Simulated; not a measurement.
# V_Si in ThSiO4 (I4_1/amd), charge 0, part 2 of 3

How does the lattice of ThSiO4 (I4_1/amd) respond to V_Si at charge 0, and which states lie at the filling edge? The model is a cell of 48 host atoms with 1 Si taken out.

Plane-wave PAW DFT, PBEsol and r2SCAN; relaxation and single points of a defect supercell.

So far: The structure; Relaxing the atoms, PBEsol.

**3. Single point**

Level of this step: plane-wave PAW DFT, PBEsol; single point of a neutral defect supercell on the structure relaxed with PBEsol.

This run also reports how far each state near the gap is spread, and the spin density at the nuclei.

q0_M2.point/input.yaml

```yaml
crystal:
  checkpoint: "../q0_M2.relax.run"
  host: checkpoint
basis:
  ecutwfc: 420
  xc_grid: 2
hamiltonian:
  xc: pbesol
kpoints:
  mp_grid: { grid: [1, 1, 1] }
magnetization:
  spin_polarized: true
  initial_magnetization: 2
  spin_locking: { lock_magnetization: hard }
scf:
  occupations: { method: fermi_dirac, width: 0.01 }
  max_iter: 80
output:
  forces: true
  eigenvalues: true
  charged_corrections:
    epsilon: [3.7, 3.7, 3.93]
    static_epsilon: [13.47, 13.47, 11.97]
    defect_position: [0.5, 0.5, 0.5]
  eigenstates: { localisation: true }
  populations: true
  efg: {}
  band_densities: [{ bands: [v1, v1] }, { bands: [c1, c1] }]
  write_density: true
  write_potential: true
  volumetric_format: npy
  elf: true
checkpoint:
  read: "../q0_M2.relax.run"
  write: "../q0_M2.point.run"
  compress: false
  write_wavefunctions: false
  write_every: 100000
```

Run with:

```console
$ dft run input.yaml --threads 4 --pin off --max-ram 7536MiB --backend cpu --events-out ev --progress --plain --runs-dir out
```

Numbers of over 12 decimals in the logs are rounded to 6 here.

The log of the run:

```text
[...]
crystal.checkpoint: the structure is that of <dir>, a `relax` run, at its step 13: its result, under pbesol at a charge of 0 e; 47 atoms read, 0 with a starting moment; crystal.structure_sha256 for this input is
Th: projections on atomic orbitals take those of the free atom [Xe 4f14 5d10] 5f0 6s2 6p6 6d2 7s2, of charge +0.00 (hamiltonian.pseudopotentials.projection_atoms); [...]
Th: output.efg is read without spin–orbit coupling, which moves field gradients at and beside such atoms by some per cent and up to a factor of two; PAW files take it under magnetization.noncollinear and magnetization.spin_orbit
[...]
Crystal: 47 atoms, lattice volume = 640.664 Å³
Basis set: ecut = 420 eV, 12505 PW (Γ), exchange–correlation on 128×128×144 points (8 copies of the dense FFT grid, shifted against one another)
Bands: 206, of which v1, the nominal top of the filled ones, is band 158 counted from 1 (157 counted from 0)
Symmetry: 1 space group operations
[...]
k-points: 1
[...]
Stability of the state it starts from, as read at its close in the collinear treatment: not read negative (Ritz values of 1 − χ₀K, real part plus size of imaginary part, from 0.23 to 0.24, by its mixing steps under no symmetry); [...]
Starting moments: Σ|m| = 2 μB on 47 of 47 sites; this step starts from the density that it was given
[...]
iter 1 solved again at ethr=3.45e-12 eV; its pass at ethr=3.10e-3 eV (dr2=1.09e-8 eV) is discarded
[...]
SCF iter   2: F=-126813.018706 eV  HF=-126813.018706 eV  |F-HF|=1.62e-8  |Δ(HF+E_count)|=  8.15e-10  Δρ=1.31e-6 (↑4.70e-7 ↓1.31e-6)  dr2=1.95e-8  dr2_m=2.47e-9  M=2.000 μB ∫|m|=2.928 μB  ethr=3.45e-12  ⟨swp⟩=7.0  Hψ=2045  notcnv=0
SCF 1 converged in 2 iterations: F = -126813.018706 eV  dr2 = 1.95e-8
[...]
SCF converged after 2 iterations
Magnetization: 2.0000 μB (159.0000 up, 157.0000 down)
Absolute magnetization: 2.9682 μB (∫|ρ↑−ρ↓|, with the PAW one-centre terms)
[...]
Per-site moments (μB) at R_I (Å): [(-0.000464295, 0.969629), (-0.000122623, 0.947719), (-0.000448134, 0.969608), [... 44 left out ...]
Free energy (F): -126813.018706 eV
[...]
Internal energy: -126813.018692 eV  (E = F + TS)
E sigma→0 (E₀):  -126813.018699 eV
Entropy (-TS):   -0.000014 eV (-0.000 meV/atom)
Fermi energy:    7.238608 (↑ 7.199785, ↓ 7.266731) eV
[...]
--- Forces (eV/Å), atoms counted from 1 ---
  atom   1  Th    -0.00202292     0.00341010    -0.00556723
  atom   2  Th    -0.00170063     0.01610958     0.00008685
  [... 1 atom left out ...]
  atom   4  Th    -0.01174391     0.00773753    -0.00501111
  [... 12 atoms left out ...]
  atom  17  O     -0.00017167     0.00299364    -0.00312926
  [... 5 atoms left out ...]
  atom  23  O      0.00802030     0.00193621    -0.00077510
  [... 2 atoms left out ...]
  atom  26  O      0.00376357     0.00022920     0.00053087
  [... 3 atoms left out ...]
  atom  30  O      0.00621680    -0.00084571     0.00509198
  [... 2 atoms left out ...]
  atom  33  O     -0.00158097    -0.00719200     0.00098927
  [... 3 atoms left out ...]
  atom  37  O      0.00745212    -0.00230080     0.00226989
  [... 2 atoms left out ...]
  atom  40  O     -0.00201144     0.00016282    -0.00368260
  [... 5 atoms left out ...]
  atom  46  O     -0.00110040    -0.00109121    -0.00492031
  [... 1 atom left out ...]
  max |Σ_I F_I| component: 6.72e-5 eV/Å
--- PAW observables at the nuclei: V_zz in 10²¹ V/m², potentials from the cell's mean, atoms counted from 1 ---
  [... 2 lines on atoms farther from the defect left out ...]
  atom   2  Th V_zz =    -9.070686   η = 0.9809   by run symmetry: allowed
            electrostatic potential = -20414.664248 V   contact ρ = 31035293.532127 e/Å³   contact ρ_s (e/Å³): all electrons +0.090292, valence +0.085084
  [... 2 lines on atoms farther from the defect left out ...]
  atom   4  Th V_zz =   -18.482347   η = 0.8696   by run symmetry: allowed
[...]
atom  17  O  V_zz =    -8.772360   η = 0.2913   by run symmetry: allowed
[...]
atom  23  O  V_zz =    -4.975879   η = 0.4096   by run symmetry: allowed
[...]
atom  26  O  V_zz =    -4.920542   η = 0.4629   by run symmetry: allowed
[...]
atom  30  O  V_zz =    -8.499944   η = 0.3163   by run symmetry: allowed
[...]
atom  33  O  V_zz =   +11.365309   η = 0.2790   by run symmetry: allowed
[...]
atom  37  O  V_zz =    +4.303285   η = 0.4860   by run symmetry: allowed
[...]
atom  40  O  V_zz =    +4.297539   η = 0.4956   by run symmetry: allowed
[...]
atom  46  O  V_zz =   +11.178258   η = 0.4130   by run symmetry: allowed
[...]
--- Band table (eV) ---
[...]
--- Löwdin populations: 47 sites ---
  site symbol       q [e]    m [muB]
     0     Th     10.7937    -0.0027
     1     Th     10.8439    -0.0024
  [... 1 atom left out ...]
     3     Th     10.8798    -0.0049
  [... 12 atoms left out ...]
    16      O      6.2782     0.6952
  [... 5 atoms left out ...]
    22      O      6.5918     0.0320
  [... 2 atoms left out ...]
    25      O      6.5926    -0.0252
  [... 3 atoms left out ...]
    29      O      6.2781     0.6972
  [... 2 atoms left out ...]
    32      O      6.3144     0.1208
  [... 3 atoms left out ...]
    36      O      6.6137     0.0384
  [... 2 atoms left out ...]
    39      O      6.6138     0.0387
  [... 5 atoms left out ...]
    45      O      6.3120    -0.0608
  [... 1 atom left out ...]
  spilling = 0.006809 (of n_electrons = 316.000000)
--- Band densities, each state counted as filled ---
  window                                       electrons  max residual (eV)  cut levels
  bands: [v1, v1]                    1.000000 + 1.000000             3.1e-5           0
  bands: [c1, c1]                    1.000000 + 1.000000             3.0e-5           0
```

The job ended after 12 s (4 threads of Arm Neoverse V2, shared host; peak memory 1.1 GiB).

States next to the filling edge at the first k-point, on the run's own zero (eigenstates.tsv). The participation number counts the atoms that a state is spread over, of 47; bands count from 0.

| spin | band | energy (eV) | occupation | participation | largest share on | share |
| --- | --- | --- | --- | --- | --- | --- |
| down | 151 | 6.896 | 1.00 | 13.9 | O30 | 0.16 |
| down | 152 | 6.998 | 1.00 | 14.0 | O45 | 0.10 |
| down | 153 | 7.032 | 1.00 | 15.6 | O31 | 0.09 |
| down | 154 | 7.037 | 1.00 | 10.2 | O30 | 0.18 |
| down | 155 | 7.077 | 1.00 | 15.3 | O33 | 0.16 |
| down | 156 | 7.167 | 1.00 | 21.2 | O30 | 0.11 |
| down | 157 | 7.367 | 0.00 | 8.6 | O33 | 0.27 |
| down | 158 | 7.397 | 0.00 | 6.1 | O17 | 0.28 |
| down | 159 | 7.665 | 0.00 | 4.8 | O30 | 0.32 |
| down | 160 | 12.392 | 0.00 | 18.6 | Th3 | 0.12 |
| down | 161 | 12.587 | 0.00 | 7.3 | Th3 | 0.23 |
| up | 153 | 6.811 | 1.00 | 21.0 | O33 | 0.11 |
| up | 154 | 6.961 | 1.00 | 20.3 | O39 | 0.06 |
| up | 155 | 6.976 | 1.00 | 13.6 | O32 | 0.10 |
| up | 156 | 7.017 | 1.00 | 16.0 | O33 | 0.17 |
| up | 157 | 7.079 | 1.00 | 24.5 | O33 | 0.11 |
| up | 158 | 7.085 | 1.00 | 21.1 | O46 | 0.13 |
| up | 159 | 7.311 | 0.00 | 7.4 | O46 | 0.28 |
| up | 160 | 12.385 | 0.00 | 19.1 | Th3 | 0.11 |
| up | 161 | 12.585 | 0.00 | 7.4 | Th3 | 0.23 |
| up | 162 | 12.619 | 0.00 | 11.0 | Th6 | 0.14 |
| up | 163 | 12.625 | 0.00 | 11.9 | Th3 | 0.13 |

Under PBEsol at the zone centre alone, the highest filled state is spin down, spread over 21 of 47 atoms, and the lowest empty one, 0.14 eV above it, is spin up, spread over 7 of 47 atoms.

Valence electrons by atom (Löwdin), nearest atoms first, with the excess over far atoms of the same element, which can also hold differences between inequivalent host sites (the log counts sites from 0):

| atom | distance from the centre (Å) | electrons | excess |
| --- | --- | --- | --- |
| O30 | 1.80 | 6.278 | -0.346 |
| O17 | 1.81 | 6.278 | -0.346 |
| O46 | 1.82 | 6.312 | -0.312 |
| O33 | 1.84 | 6.314 | -0.310 |
| Th2 | 3.08 | 10.844 | 0.029 |
| Th4 | 3.12 | 10.880 | 0.065 |
| O37 | 3.50 | 6.614 | -0.010 |
| O40 | 3.51 | 6.614 | -0.010 |

The largest moments in the atoms' spheres: O30 0.65, O17 0.65, O33 0.12, O46 -0.06, O44 0.06, O42 0.05 μB.

Isotropic hyperfine couplings from the contact spin densities (Fermi contact term with core polarisation, no dipolar part), the largest:

| atom | isotope | distance from the centre (Å) | contact spin density (e/Å³) | A (MHz) |
| --- | --- | --- | --- | --- |
| Th4 | 229Th | 3.12 | 6.43 | 68.7 |
| Th7 | 229Th | 3.84 | -1.82 | -19.5 |
| O17 | 17O | 1.81 | 0.345 | -15.5 |
| O30 | 17O | 1.80 | 0.345 | -15.5 |
| Th5 | 229Th | 3.84 | 1.37 | 14.7 |
| Th8 | 229Th | 3.88 | 1.11 | 11.9 |
| Th6 | 229Th | 3.90 | 1.04 | 11.1 |
| O39 | 17O | 4.38 | 0.133 | -6.0 |
| O42 | 17O | 4.39 | 0.133 | -6.0 |
| Si9 | 29Si | 6.29 | -0.0736 | 4.8 |

Spin density in the ac plane at fractional y = 0.500, through the centre, with atoms of Th and O within 0.45 Å of it.

Values in units of 1e-1 e/Å³, 13 rows by 16 columns, each cell a mean:
```
 0.0  0.0  0.0  0.0  0.0  0.0  0.0  0.0  0.0  0.0  0.0  0.0  0.0  0.0  0.0  0.0
 0.0  0.2  0.0  0.0  0.0  0.0  0.0  0.0  0.0  0.0  0.0  0.0  0.0  0.0  0.0  0.0
 0.0  0.0  0.1  0.1  0.0  0.0  0.0  0.0  0.0  0.0  0.0  0.0  0.0  0.0  0.0  0.0
 0.0  0.0  0.0  0.0  0.0  0.0  0.0  0.0  0.0  0.0  0.0  0.0  0.0  0.0  0.0  0.0
 0.0  0.0  0.0  0.0  0.0  0.0  0.0  0.0  0.0  0.0  0.0  0.0  0.0  0.0  0.0  0.0
 0.0  0.0  0.0 -0.2  0.4  0.4  0.0  0.0  0.0  0.0  0.0  0.0  0.0  0.0  0.0  0.0
 0.0  0.0  0.0 -0.2  0.2  0.2 -0.3  0.0  0.0  0.0  0.0  0.0  0.0  0.2  0.0  0.0
 0.0  0.0  0.0  0.0  0.1  0.4 -0.1  0.0  0.0  0.4  1.1  0.2  0.0  0.0  0.0  0.0
 0.0  0.0  0.0  0.0  0.0  0.0  0.0  0.0  0.0  0.5  6.0  4.3  0.4  0.0  0.0  0.0
 0.0  0.0  0.0  0.0  0.0  0.0  0.0  0.0  0.0  0.0  0.6  4.3  2.0  0.1  0.0  0.0
 0.0  0.0  0.0  0.0  0.0  0.0  0.0  0.0  0.0  0.0  0.0  0.1  0.3  0.1  0.0  0.0
 0.0  0.0  0.0  0.0  0.0  0.0  0.0  0.0  0.0  0.0  0.0  0.0  0.0  0.0  0.0  0.0
 0.0  0.0  0.0  0.0  0.0  0.0  0.0  0.0  0.0  0.0  0.0  0.0  0.0  0.0  0.0  0.0
```
Columns run along a (9.5 Å), rows up along c (10.1 Å). Atoms in or near the plane, at fractional coordinates: Th at (0.50, 0.00), O at (0.87, 0.45), O at (0.69, 0.31), O at (0.31, 0.50), O at (0.13, 0.87).

ELF in the ac plane at fractional y = 0.500, through the centre, with atoms of Th and O within 0.45 Å of it. It is the smooth field of the valence electrons, not physical close to the nuclei.

Ten even steps from '_' (0.01) to '@' (0.84), each cell a mean:
```
::--==--::..--++**--::##%%::__**@@++--%%@@@@**::::....
++##%%%%**--::++####--::##@@%%%%@@**::**@@@@@@**..__..
**@@@@@@@@**::::++##**::..++%%%%##==..::**%%@@##--__..
==%%@@%%@@@@++....==++--..__..::::....__..==**++--____
..**%%@@@@@@**::____....______..--====::____......____
__..==##%%%%**--______________::++####**--____________
______..::--::..________________--**##**++::__________
..________________________________::====--::..__......
==::____..--==--..____________________....::......--==
++--..__::##@@@@##==..__________________::==++==::::==
--::......**@@@@@@%%++..______________..==##@@@@**::::
..::--==::--####++%%%%==________________==%%@@@@@@**::
..::**%%##====####%%@@##::______....____..**@@%%%%%%++
--..==%%@@%%====%%@@@@%%--____--++**++::__::**@@@@@@%%
==..::++%%%%**--::**##**--____++%%@@@@%%++....**%%@@%%
::____..--==--::__..::::..____++@@@@##@@@@++....--++++
____..--++==--..______________--%%@@****@@%%==______..
____..**@@@@%%**--______________--%%@@%%@@%%++..______
______==%%@@@@@@**..______________::++****++::________
..____..++%%@@@@##::__________________..::--::..__..::
--..____..--****==::--++++--..________..==****==::::==
==--..______......::##@@@@@@**::______..--##@@%%**----
----::..__________::%%@@++++%%##::..----::--##@@%%==::
............::--::..**%%--__::%%##::==%%##++--++**--..
```
Columns run along a (9.5 Å), rows up along c (10.1 Å). Atoms in or near the plane, at fractional coordinates: Th at (0.50, 0.00), O at (0.87, 0.45), O at (0.69, 0.31), O at (0.31, 0.50), O at (0.13, 0.87).

Valence density in the ac plane at fractional y = 0.500, through the centre, with atoms of Th and O within 0.45 Å of it. It is the smooth field of the valence electrons, not physical close to the nuclei.

Ten steps, logarithmic in the rise over the least value, from '_' (0.0 e/Å³) to '@' (6.8 e/Å³), each cell a mean:
```
--------::::::::------++**++++****====++****++--------
==++**++==--::----------++********==--==++**++==::::::
--**%%%%**==--::::----::::==++++++==::::--====--::....
::++##%%%%**--::..::::......::------::....::::::..__..
..::++####**==::..__________..::------::........______
____::--====--..______________..::------::..__________
______..::::....________________..::----::..__________
..______......____________________..::::::::..........
::........::::::..__________________....::::::::..::::
----::..::--++++==::..________________..::--==--::::--
----------==##%%%%++--..______________..::==****==----
--==========**@@@@%%++::________________::==##%%##++--
----++++++==++##@@@@##==..______....____..--**%%%%##==
----==++**++====**##**==..____..------....::==**####++
::::--==++++==--------::..__..::++****++--....--==++==
....::--======--::......______::++%%@@%%**--......::::
____..--======--..____________..==##@@@@%%++::..______
____..::==****==::..____________..==##%%##++--..______
______::==******==::..____________..--++++==--::..____
..______::==++++==--::::....________..::--==----::::..
::..______::--====--======--::..____..::--==++==------
--::..______..::::--++******++--......::--++++++++==--
--::::..____......--++********++--::::----==++++++==--
--::::::......::::::++****==++**++----==++==========--
```
Columns run along a (9.5 Å), rows up along c (10.1 Å). Atoms in or near the plane, at fractional coordinates: Th at (0.50, 0.00), O at (0.87, 0.45), O at (0.69, 0.31), O at (0.31, 0.50), O at (0.13, 0.87).

[end of part 2 of 3]

[Logs are printed without paths, hosts, clocks, repeated set-up lines and the standing remarks that a program may print on its own settings, such as how far it seeks lower states.]

[Hosts, paths, dates, database ids (printed as entryN), source tags and the programs' standing remarks are cut or masked in the printed files.]

[A defect's name tells the site on which it was built; relaxed atoms can leave that site.]

[For some hosts the program warned that the k-mesh of the response run may be too coarse for force constants and the static dielectric constant; such warnings are not shown here.]
